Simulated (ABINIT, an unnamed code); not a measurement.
# A GW chain in ABINIT: KMgF3 (Pm-3m), part 2 of 3

How does a plane-wave GW calculation on KMgF3 (Pm-3m) run from the first input to the gap?

ABINIT 10.8.3.22 (patched build); PBE and many-body steps on it, plane waves. Known limits of the many-body steps: not at the basis limit; coarse k mesh.

So far. Step 2 (Ground state): The gap is indirect, with the least direct gap 0.33 eV higher.

**3. Bands along the symmetry lines**

Level of this step: DFT, PBE, plane waves, norm-conserving pseudopotentials (ABINIT).

Levels along a band path, at the cheap level, show where the edges lie and whether the meshes to come will hold them.

File run.abi:

```
acell 3*1.0 Angstrom
rprim 
  3.985900000000 0.000000000000 0.000000000000
  0.000000000000 3.985900000000 0.000000000000
  0.000000000000 0.000000000000 3.985900000000
ntypat 3
znucl 19 12 9
natom 5
typat 1 2 3 3 3
xred 
  0.500000000000 0.500000000000 0.500000000000
  0.000000000000 0.000000000000 0.000000000000
  0.500000000000 0.000000000000 0.000000000000
  0.000000000000 0.500000000000 0.000000000000
  0.000000000000 0.000000000000 0.500000000000
pp_dirpath "pseudos"
pseudos "K.upf, Mg.upf, F.upf"
ecut 38
iscf -2
irdden 1
kptopt 0
nkpt 50
kpt 
  0.00000000 0.00000000 0.00000000
  0.00000000 0.06250000 0.00000000
  0.00000000 0.12500000 0.00000000
  0.00000000 0.18750000 0.00000000
  0.00000000 0.25000000 0.00000000
  0.00000000 0.31250000 0.00000000
  0.00000000 0.37500000 0.00000000
  0.00000000 0.43750000 0.00000000
  0.00000000 0.50000000 0.00000000
  0.06250000 0.50000000 0.00000000
  0.12500000 0.50000000 0.00000000
  0.18750000 0.50000000 0.00000000
  0.25000000 0.50000000 0.00000000
  0.31250000 0.50000000 0.00000000
  0.37500000 0.50000000 0.00000000
  0.43750000 0.50000000 0.00000000
  0.50000000 0.50000000 0.00000000
  0.43750000 0.43750000 0.00000000
  0.37500000 0.37500000 0.00000000
  0.31250000 0.31250000 0.00000000
  0.25000000 0.25000000 0.00000000
  0.18750000 0.18750000 0.00000000
  0.12500000 0.12500000 0.00000000
  0.06250000 0.06250000 0.00000000
  0.00000000 0.00000000 0.00000000
  0.06250000 0.06250000 0.06250000
  0.12500000 0.12500000 0.12500000
  0.18750000 0.18750000 0.18750000
  0.25000000 0.25000000 0.25000000
  0.31250000 0.31250000 0.31250000
  0.37500000 0.37500000 0.37500000
  0.43750000 0.43750000 0.43750000
  0.50000000 0.50000000 0.50000000
  0.43750000 0.50000000 0.43750000
  0.37500000 0.50000000 0.37500000
  0.31250000 0.50000000 0.31250000
  0.25000000 0.50000000 0.25000000
  0.18750000 0.50000000 0.18750000
  0.12500000 0.50000000 0.12500000
  0.06250000 0.50000000 0.06250000
  0.00000000 0.50000000 0.00000000
  0.50000000 0.50000000 0.50000000
  0.50000000 0.50000000 0.43750000
  0.50000000 0.50000000 0.37500000
  0.50000000 0.50000000 0.31250000
  0.50000000 0.50000000 0.25000000
  0.50000000 0.50000000 0.18750000
  0.50000000 0.50000000 0.12500000
  0.50000000 0.50000000 0.06250000
  0.50000000 0.50000000 0.00000000
istwfk *1
nband 27
nbdbuf 2
tolwfr 1e-08
nstep 40
prtwf 0
prtvol 0
indata_prefix "in"
outdata_prefix "out"
tmpdata_prefix "tmp"
```

Command:

```sh
$ abinit run.abi > log
```

Numbers of over 12 decimals in the logs are rounded to 6 here.

The log of the run:

```text
.Version 10.8.3.22 of ABINIT. v10.8.2 released Aug 2026.

 Symmetries : space group Pm -3 m (#221); Bravais cP (primitive cubic)
[... echo of the input left out ...]
== DATASET  1 ==================================================================
-   mpi_nproc: 1, omp_nthreads: -1 (-1 if OMP is not activated)

--- !DatasetInfo
iteration_state: {dtset: 1, }
dimensions: {natom: 5, nkpt: 50, mband: 27, nsppol: 1, nspinor: 1, nspden: 1, mpw: 4803, }
cutoff_energies: {ecut:  38.0, pawecutdg:  -1.0, }
electrons: {nelect:   4.00000000E+01, charge:   0.00000000E+00, occopt:   1.00000000E+00, tsmear:   1.00000000E-02, }

 Real(R)+Recip(G) space primitive vectors, cartesian coordinates (Bohr,Bohr^-1):
 R(1)=  7.5322594  0.0000000  0.0000000  G(1)=  0.1327623  0.0000000  0.0000000
 R(2)=  0.0000000  7.5322594  0.0000000  G(2)=  0.0000000  0.1327623  0.0000000
 R(3)=  0.0000000  0.0000000  7.5322594  G(3)=  0.0000000  0.0000000  0.1327623
 Unit cell volume ucvol=  4.2734222E+02 bohr^3
 Angles (23,13,12)=  9.00000000E+01  9.00000000E+01  9.00000000E+01 degrees

 getcut: wavevector=  0.0000  0.0000  0.0000  ngfft=  45  45  45
         ecut(hartree)=     38.000   => boxcut(ratio)=   2.10509

--- Pseudopotential description ------------------------------------------------
- K Generated using ONCVPSP code by D. R. Hamann
- 19.00000   9.00000  171031                  znucl, zion, pspdat
12 -101130 2 -1 2222                          pspcod,pspxc,lmax,lloc,mmax
     nproj     2     2     2
  pspatm : epsatm=    8.42413758
         --- l  ekb(1:nproj) -->
             0   10.871123    0.806704
             1    4.379001    0.553647
             2   -3.405842   -1.029115
 pspatm: atomic psp has been read  and splines computed

- Mg Generated using ONCVPSP code by D. R. Hamann
- 12.00000  10.00000  171031                  znucl, zion, pspdat
12 -101130 1 -1 1510                          pspcod,pspxc,lmax,lloc,mmax
     nproj     2     2     0
  pspatm : epsatm=    9.22893308
         --- l  ekb(1:nproj) -->
[...]
pspatm: atomic psp has been read  and splines computed

- F Generated using ONCVPSP code by D. R. Hamann
-  9.00000   7.00000  171031                  znucl, zion, pspdat
12 -101130 2 -1 832                           pspcod,pspxc,lmax,lloc,mmax
     nproj     2     2     1
  pspatm : epsatm=    4.87625608
         --- l  ekb(1:nproj) -->
[...]
2   -2.441503
 pspatm: atomic psp has been read  and splines computed

--------------------------------------------------------------------------------

================================================================================
 prteigrs : about to open file out_EIG
 Non-SCF case, kpt    1 (  0.00000  0.00000  0.00000), residuals and eigenvalues=
  3.96E-09  1.09E-09  3.54E-09  9.33E-09  1.74E-09  4.09E-09  3.80E-09  5.57E-09
[...]
Non-SCF case, kpt   49 (  0.50000  0.50000  0.06250), residuals and eigenvalues=
[...]
Non-SCF case, kpt   50 (  0.50000  0.50000  0.00000), residuals and eigenvalues=
[...]
-4.7728E-02 -3.8374E-02 -1.1092E-02 -7.5418E-03 -7.5418E-03 -2.2277E-03
 -2.2277E-03  2.9572E-02  4.3233E-01  4.6049E-01  4.9568E-01  4.9568E-01
[...]
--- !ResultsGS
iteration_state: {dtset: 1, }
comment   : Summary of ground state results
lattice_vectors:
- [  7.5322594,   0.0000000,   0.0000000, ]
- [  0.0000000,   7.5322594,   0.0000000, ]
- [  0.0000000,   0.0000000,   7.5322594, ]
lattice_lengths: [   7.53226,    7.53226,    7.53226, ]
lattice_angles: [ 90.000,  90.000,  90.000, ] # degrees, (23, 13, 12)
lattice_volume:   4.2734222E+02
convergence: {deltae:  0.000E+00, res2:  0.000E+00, residm:  9.994E-09, diffor:  0.000E+00, }
etotal    :  -1.63761891E+02
entropy   :   0.00000000E+00
fermie    :   3.03224315E-02
cartesian_stress_tensor: null
pressure_GPa: null
xred      :
- [  5.0000E-01,   5.0000E-01,   5.0000E-01,  K]
- [  0.0000E+00,   0.0000E+00,   0.0000E+00, Mg]
- [  5.0000E-01,   0.0000E+00,   0.0000E+00,  F]
- [  0.0000E+00,   5.0000E-01,   0.0000E+00,  F]
- [  0.0000E+00,   0.0000E+00,   5.0000E-01,  F]
cartesian_forces: null
force_length_stats: {min: null, max: null, mean: null, }

 Integrated electronic density in atomic spheres:
 ------------------------------------------------
 Atom  Sphere_radius  Integrated_density
[...]
================================================================================

 ----iterations are completed or convergence reached----

 Mean square residual over all n,k,spin=   51.563E-10; max=  99.940E-10
 reduced coordinates (array xred) for    5 atoms
[...]
cartesian coordinates (angstrom) at end:
    1      1.992950     1.992950     1.992950
    2      0.000000     0.000000     0.000000
    3      1.992950     0.000000     0.000000
    4      0.000000     1.992950     0.000000
    5      0.000000     0.000000     1.992950
 length scales=  1.889726125908  1.889726125908  1.889726125908 bohr
              =  1.000000000000  1.000000000000  1.000000000000 angstroms
 prteigrs : about to open file out_EIG
 Eigenvalues (hartree) for nkpt=  50  k points:
 kpt#   1, nband= 27, wtk=  1.00000, kpt=  0.0000  0.0000  0.0000 (reduced coord)
[...]
kpt#   2, nband= 27, wtk=  1.00000, kpt=  0.0000  0.0625  0.0000 (reduced coord)
[...]
kpt#   3, nband= 27, wtk=  1.00000, kpt=  0.0000  0.1250  0.0000 (reduced coord)
[...]
kpt#  49, nband= 27, wtk=  1.00000, kpt=  0.5000  0.5000  0.0625 (reduced coord)
[...]
0.51463    0.51463    0.55326
 kpt#  50, nband= 27, wtk=  1.00000, kpt=  0.5000  0.5000  0.0000 (reduced coord)
[...]
-0.30751   -0.30751   -0.30102   -0.08316   -0.04773   -0.03837   -0.01109   -0.00754
  -0.00754   -0.00223   -0.00223    0.02957    0.43233    0.46049    0.49568    0.49568
   0.50121    0.50121    0.55622

== END DATASET(S) ==============================================================
================================================================================

 -outvars: echo values of variables after computation  --------
            nband          27
             nkpt          50
          spgroup         221
 [... the other variables as echoed above ...]

 Calculation completed.
```

Numbers from this step:

* gap: 7.354 eV
* k of the valence top: 0.5, 0.5, 0.5
* k of the conduction bottom: 0, 0, 0
* least direct gap: 7.679 eV

The gap is 7.354 eV, as in the run before at this level.

The electronic bands at the labelled points (eV, zero at the top of the highest filled band):

| point | band 17 | band 18 | band 19 | band 20 | band 21 | band 22 | band 23 | band 24 |
| --- | --- | --- | --- | --- | --- | --- | --- | --- |
| Γ | -0.62 | -0.33 | -0.33 | -0.33 | 7.35 | 10.12 | 10.12 | 12.25 |
| halfway | -0.73 | -0.73 | -0.43 | -0.43 | 8.36 | 10.61 | 10.67 | 12.50 |
| X | -0.85 | -0.85 | -0.53 | -0.53 | 10.15 | 10.49 | 11.14 | 12.79 |
| halfway | -0.94 | -0.74 | -0.65 | -0.27 | 10.76 | 10.83 | 11.69 | 12.62 |
| M | -1.03 | -0.89 | -0.89 | -0.02 | 10.94 | 11.71 | 12.66 | 12.66 |
| halfway | -0.83 | -0.60 | -0.58 | -0.31 | 9.16 | 10.99 | 11.28 | 12.45 |
| Γ | -0.62 | -0.33 | -0.33 | -0.33 | 7.35 | 10.12 | 10.12 | 12.25 |
| halfway | -1.20 | -0.35 | -0.35 | -0.32 | 9.69 | 11.41 | 11.41 | 12.41 |
| R | -1.12 | 0.00 | 0.00 | 0.00 | 10.48 | 10.48 | 10.48 | 13.99 |
| halfway | -1.09 | -0.38 | -0.37 | -0.22 | 10.73 | 11.03 | 11.65 | 12.19 |
| X | -0.85 | -0.85 | -0.53 | -0.53 | 10.15 | 10.49 | 11.14 | 12.79 |
| jump to R | -1.12 | 0.00 | 0.00 | 0.00 | 10.48 | 10.48 | 10.48 | 13.99 |
| halfway | -1.12 | -0.31 | -0.31 | -0.01 | 10.71 | 11.15 | 11.15 | 12.43 |
| M | -1.03 | -0.89 | -0.89 | -0.02 | 10.94 | 11.71 | 12.66 | 12.66 |

**4. Empty states on the mesh, 2×2×2 mesh, 134 bands**

The sums over transitions need many empty states on a uniform mesh; this step solves for them.

File run.abi:

```
acell 3*1.0 Angstrom
rprim 
  3.985900000000 0.000000000000 0.000000000000
  0.000000000000 3.985900000000 0.000000000000
  0.000000000000 0.000000000000 3.985900000000
ntypat 3
znucl 19 12 9
natom 5
typat 1 2 3 3 3
xred 
  0.500000000000 0.500000000000 0.500000000000
  0.000000000000 0.000000000000 0.000000000000
  0.500000000000 0.000000000000 0.000000000000
  0.000000000000 0.500000000000 0.000000000000
  0.000000000000 0.000000000000 0.500000000000
pp_dirpath "pseudos"
pseudos "K.upf, Mg.upf, F.upf"
ecut 38
ngkpt 2 2 2
nshiftk 1
shiftk 0 0 0
kptopt 1
chksymbreak 0
iscf -2
irdden 1
istwfk *1
nband 134
nbdbuf 12
tolwfr 1e-09
nstep 60
prtvol 0
indata_prefix "in"
outdata_prefix "out"
tmpdata_prefix "tmp"
```

Command:

```sh
$ abinit run.abi > log
```

The log of the run:

```text
.Version 10.8.3.22 of ABINIT. v10.8.2 released Aug 2026.

 Symmetries : space group Pm -3 m (#221); Bravais cP (primitive cubic)
[... echo of the input left out ...]
== DATASET  1 ==================================================================
-   mpi_nproc: 1, omp_nthreads: -1 (-1 if OMP is not activated)

--- !DatasetInfo
iteration_state: {dtset: 1, }
dimensions: {natom: 5, nkpt: 4, mband: 134, nsppol: 1, nspinor: 1, nspden: 1, mpw: 4801, }
cutoff_energies: {ecut:  38.0, pawecutdg:  -1.0, }
electrons: {nelect:   4.00000000E+01, charge:   0.00000000E+00, occopt:   1.00000000E+00, tsmear:   1.00000000E-02, }

 Real(R)+Recip(G) space primitive vectors, cartesian coordinates (Bohr,Bohr^-1):
 R(1)=  7.5322594  0.0000000  0.0000000  G(1)=  0.1327623  0.0000000  0.0000000
 R(2)=  0.0000000  7.5322594  0.0000000  G(2)=  0.0000000  0.1327623  0.0000000
 R(3)=  0.0000000  0.0000000  7.5322594  G(3)=  0.0000000  0.0000000  0.1327623
 Unit cell volume ucvol=  4.2734222E+02 bohr^3
 Angles (23,13,12)=  9.00000000E+01  9.00000000E+01  9.00000000E+01 degrees

 getcut: wavevector=  0.0000  0.0000  0.0000  ngfft=  45  45  45
         ecut(hartree)=     38.000   => boxcut(ratio)=   2.10509

--- Pseudopotential description ------------------------------------------------
- K Generated using ONCVPSP code by D. R. Hamann
- 19.00000   9.00000  171031                  znucl, zion, pspdat
12 -101130 2 -1 2222                          pspcod,pspxc,lmax,lloc,mmax
     nproj     2     2     2
  pspatm : epsatm=    8.42413758
         --- l  ekb(1:nproj) -->
             0   10.871123    0.806704
             1    4.379001    0.553647
             2   -3.405842   -1.029115
 pspatm: atomic psp has been read  and splines computed

- Mg Generated using ONCVPSP code by D. R. Hamann
- 12.00000  10.00000  171031                  znucl, zion, pspdat
12 -101130 1 -1 1510                          pspcod,pspxc,lmax,lloc,mmax
     nproj     2     2     0
  pspatm : epsatm=    9.22893308
         --- l  ekb(1:nproj) -->
[...]
pspatm: atomic psp has been read  and splines computed

- F Generated using ONCVPSP code by D. R. Hamann
-  9.00000   7.00000  171031                  znucl, zion, pspdat
12 -101130 2 -1 832                           pspcod,pspxc,lmax,lloc,mmax
     nproj     2     2     1
  pspatm : epsatm=    4.87625608
         --- l  ekb(1:nproj) -->
[...]
2   -2.441503
 pspatm: atomic psp has been read  and splines computed

--------------------------------------------------------------------------------

================================================================================
 prteigrs : about to open file out_EIG
 Non-SCF case, kpt    1 (  0.00000  0.00000  0.00000), residuals and eigenvalues=
  3.49E-10  1.00E-10  1.62E-10  5.16E-10  8.05E-11  1.21E-10  1.06E-10  9.41E-10
  8.26E-11  1.22E-10  1.92E-10  1.52E-10  1.39E-10  2.26E-10  1.43E-10  1.53E-10
  5.97E-10  9.87E-11  2.32E-10  1.91E-10  2.71E-11  1.03E-10  9.29E-10  6.21E-11
[...]
6.27E-06  8.20E-06  3.51E-05  1.05E-04  6.09E-04  1.23E-03
 -2.5730E+00 -1.3522E+00 -1.3522E+00 -1.3522E+00 -9.1146E-01 -7.0617E-01
 -6.8220E-01 -6.8220E-01 -3.0477E-01 -3.0477E-01 -3.0477E-01 -5.7924E-02
[...]
3.0416E+00  3.0427E+00  3.0427E+00  3.0757E+00  3.0758E+00  3.0758E+00
  3.1321E+00  3.1341E+00
 prteigrs : prtvol=0 or 1, do not print more k-points.

--- !ResultsGS
iteration_state: {dtset: 1, }
comment   : Summary of ground state results
lattice_vectors:
- [  7.5322594,   0.0000000,   0.0000000, ]
- [  0.0000000,   7.5322594,   0.0000000, ]
- [  0.0000000,   0.0000000,   7.5322594, ]
lattice_lengths: [   7.53226,    7.53226,    7.53226, ]
lattice_angles: [ 90.000,  90.000,  90.000, ] # degrees, (23, 13, 12)
lattice_volume:   4.2734222E+02
convergence: {deltae:  0.000E+00, res2:  0.000E+00, residm:  9.982E-10, diffor:  0.000E+00, }
etotal    :  -1.63761891E+02
entropy   :   0.00000000E+00
fermie    :   3.03224315E-02
cartesian_stress_tensor: null
pressure_GPa: null
xred      :
- [  5.0000E-01,   5.0000E-01,   5.0000E-01,  K]
- [  0.0000E+00,   0.0000E+00,   0.0000E+00, Mg]
- [  5.0000E-01,   0.0000E+00,   0.0000E+00,  F]
- [  0.0000E+00,   5.0000E-01,   0.0000E+00,  F]
- [  0.0000E+00,   0.0000E+00,   5.0000E-01,  F]
cartesian_forces: null
force_length_stats: {min: null, max: null, mean: null, }

 Integrated electronic density in atomic spheres:
 ------------------------------------------------
 Atom  Sphere_radius  Integrated_density
[...]
================================================================================

 ----iterations are completed or convergence reached----

 Mean square residual over all n,k,spin=   32.590E-11; max=  99.821E-11
 reduced coordinates (array xred) for    5 atoms
[...]
0.000000000000      0.500000000000      0.000000000000
       0.000000000000      0.000000000000      0.500000000000

 cartesian coordinates (angstrom) at end:
    1      1.992950     1.992950     1.992950
    2      0.000000     0.000000     0.000000
    3      1.992950     0.000000     0.000000
    4      0.000000     1.992950     0.000000
    5      0.000000     0.000000     1.992950
 length scales=  1.889726125908  1.889726125908  1.889726125908 bohr
              =  1.000000000000  1.000000000000  1.000000000000 angstroms
 prteigrs : about to open file out_EIG
 Eigenvalues (hartree) for nkpt=   4  k points:
 kpt#   1, nband=134, wtk=  0.12500, kpt=  0.0000  0.0000  0.0000 (reduced coord)
[...]
2.68626    2.73783    2.75186    2.80872    2.80872    2.86245    2.86245    2.86245
   2.86510    2.86510    2.86510    3.01706    3.01706    3.01706    3.04158    3.04265
   3.04266    3.07573    3.07576    3.07584    3.13209    3.13412
 prteigrs : prtvol=0 or 1, do not print more k-points.

== END DATASET(S) ==============================================================
================================================================================

 -outvars: echo values of variables after computation  --------
            nband         134
             nkpt           4
          spgroup         221
 [... the other variables as echoed above ...]

 Calculation completed.
```

This step gave:

| Property | Result |
| --- | --- |
| gap | 7.354 eV |
| k of the valence top | 0.5, 0.5, 0.5 |
| k of the conduction bottom | 0, 0, 0 |
| least direct gap | 7.679 eV |
| k points computed | 4 |
| lowest point of the top converged band, above the valence top | 75.4994 eV |

On this mesh the gap is 7.354 eV.

**5. Screening, 2×2×2 mesh, 122 bands, screening to 176.9 eV**

The RPA dielectric matrix is built and inverted for each q.

This step: RPA screening on PBE, plane waves, norm-conserving pseudopotentials.

run.abi, as its differences from that of step 4:

```diff
@@ -23,10 +23,11 @@
 chksymbreak 0
-iscf -2
-irdden 1
 istwfk *1
-nband 134
-nbdbuf 12
-tolwfr 1e-09
-nstep 60
-prtvol 0
+occopt 1
+irdwfk 1
+optdriver 3
+nband 122
+ecuteps 6.5
+inclvkb 2
+awtr 1
+symchi 1
 indata_prefix "in"
```

Command:

```sh
$ abinit run.abi > log
```

The log of the run:

```text
.Version 10.8.3.22 of ABINIT. v10.8.2 released Aug 2026.

 Symmetries : space group Pm -3 m (#221); Bravais cP (primitive cubic)
[... echo of the input left out ...]
== DATASET  1 ==================================================================
-   mpi_nproc: 1, omp_nthreads: -1 (-1 if OMP is not activated)

--- !DatasetInfo
iteration_state: {dtset: 1, }
dimensions: {natom: 5, nkpt: 4, mband: 122, nsppol: 1, nspinor: 1, nspden: 1, mpw: 4801, }
cutoff_energies: {ecut:  38.0, pawecutdg:  -1.0, }
electrons: {nelect:   4.00000000E+01, charge:   0.00000000E+00, occopt:   1.00000000E+00, tsmear:   1.00000000E-02, }

 SCREENING: Calculation of the susceptibility and dielectric matrices

 Based on a program developped by R.W. Godby, V. Olevano, G. Onida, and L. Reining.
 Incorporated in ABINIT by V. Olevano, G.-M. Rignanese, and M. Torrent.
.Using double precision arithmetic ; gwpc =  8

[... cell and pseudopotentials left out ...]
--------------------------------------------------------------------------------

 ==== K-mesh for the wavefunctions ====
 Number of points in the irreducible wedge :     4
[... list of points left out ...]
 Together with 48 symmetry operations and time-reversal symmetry
 yields     8 points in the full Brillouin Zone.

 ==== Q-mesh for the screening function ====
 Number of points in the irreducible wedge :     4
[... list of points left out ...]
 Together with 48 symmetry operations and time-reversal symmetry
 yields     8 points in the full Brillouin Zone.

 setmesh: FFT mesh size selected  =    30x   30x   30
          total number of points  =        27000

 vcoul_init : cutoff-mode = AUXILIARY_FUNCTION
 q-points for optical limit:   1
     1)      0.000010    0.000020    0.000030

- screening: taking advantage of time-reversal symmetry
- Maximum band index for partially occupied states nbvw = 20
- Remaining bands to be divided among processors   nbcw = 102
- Number of bands treated by each node ~102

 Number of electrons calculated from density =   40.0000; Expected =   40.0000
 average of density, n =  0.093602
 r_s =    1.3663
 omega_plasma =   29.5119 [eV]

 calculating chi0 at frequencies [eV] :
  1    0.000000E+00    0.000000E+00
  2    0.000000E+00    2.951194E+01

--------------------------------------------------------------------------------
  q-point number  1        q = ( 0.000000, 0.000000, 0.000000) [r.l.u.]
--------------------------------------------------------------------------------
[... chi0 elements left out ...]
 For q-point:  0.000010 0.000020 0.000030
  dielectric constant =   2.0363
  dielectric constant without local fields =   2.1902

  Average fulfillment of the sum rule on Im[epsilon] for q-point    1 :     52.46  [%]
[... wings left out ...]
  q-point number  2        q = ( 0.500000, 0.000000, 0.000000) [r.l.u.]
--------------------------------------------------------------------------------
[... chi0 elements left out ...]
  Average fulfillment of the sum rule on Im[epsilon] for q-point    2 :     58.57  [%]

 [... 2 further q-points ...]
```

Numbers from this step:

```yaml
eps_infinity_with_local_fields_on_this_mesh_along_the_program_s_q_direction: 2.036
the_same_without_local_fields: 2.190
plasma_frequency: 29.51 eV
plane_waves_in_the_screening_matrix: 341
```

Local fields lower ε∞ by 7 %. On a Γ-centred mesh this coarse the value itself is usually too large, while a short band sum pulls it down.

(Continued in part 3 of 3.)

[Paths, hosts, dates, memory and timing lines, banners, echoed tables and standing remarks are left out of the program output.]

[Logs are printed without paths, hosts, clocks, repeated set-up lines and the standing remarks that a program may print on its own settings, such as how far it seeks lower states.]

[Runs of the session that timed out or met a known fault of the program may be left out.]

[Hosts, paths, dates, database ids (printed as entryN), source tags and the programs' standing remarks are cut or masked in the printed files.]

[G0W0 gaps are taken among the corrected bands and points alone; a level outside them can change the order at an edge.]

[Where the unnamed code stands beside ABINIT at settings called matched, ABINIT's density can come from a denser mesh and the files from another edition; pairs whose starting gaps differed by over 0.03 eV were left out, so agreement reads better than it is.]
